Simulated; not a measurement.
Rows from a G0W0 calculation on Cl vacancy (charge -1) in CsPbCl3 (39-atom cell) (G0W0 on PBEsol, plane waves, PAW; PAW set soft_1; 2×2×2 mesh, 1130 empty bands, screening to 75 eV, PAW set soft_1 files), in eV. Spin-orbit coupling is left out.

```csv
row,k,band,start,Σx,Σc at the solution,Vxc
A,"(0.000, 0.000, -0.500)",v2,3.078,-19.973,1.942,-17.841
B,"(0.000, 0.000, -0.500)",v3,2.909,-19.891,1.960,-17.740
C,"(0.000, 0.000, -0.500)",c3,6.021,-8.352,-3.082,-12.401
D,"(0.000, 0.000, -0.500)",v4,2.447,-20.390,2.416,-17.724
E,"(0.000, 0.000, -0.500)",c1,5.791,-7.701,-3.078,-11.618
F,"(0.000, 0.000, -0.500)",v1,5.468,-13.240,0.647,-12.436
```

Question: Give the quasiparticle energies and the shift of each level.

The quasiparticle equation reads E = start + Σx + Σc(E) − Vxc.

```csv
row,E (eV),shift (eV)
A,2.888,−0.190
B,2.718,−0.191
C,6.988,+0.967
D,2.197,−0.250
E,6.630,+0.839
F,5.311,−0.157
```

The gap over the computed points goes from 0.31 eV to 1.32 eV.

Limits: not at the basis limit; charged cell, levels uncorrected; no spin-orbit coupling; coarse k mesh.

Run time: 3.2 min on 1 × NVIDIA H100 80GB HBM3 (shared by up to 6 runs) with 3 threads of AMD EPYC 7R13 (Zen 3), shared host (G0W0, PBEsol, Cs8Pb8Cl23, 39 atoms, charge -1, k-mesh 2×2×2, cutoff 420 eV, 1130 empty bands, screening cutoff 75 eV, contour deformation).

[Paths, hosts, dates, memory and timing lines, banners, echoed tables and standing remarks are left out of the program output.]

[Logs are printed without paths, hosts, clocks, repeated set-up lines and the standing remarks that a program may print on its own settings, such as how far it seeks lower states.]

[Runs of the session that timed out or met a known fault of the program may be left out.]

[Cells called generated may have been cut or substituted from an entry of the Crystallography Open Database or the Materials Project.]

[Hosts, paths, dates, database ids (printed as entryN), source tags and the programs' standing remarks are cut or masked in the printed files.]
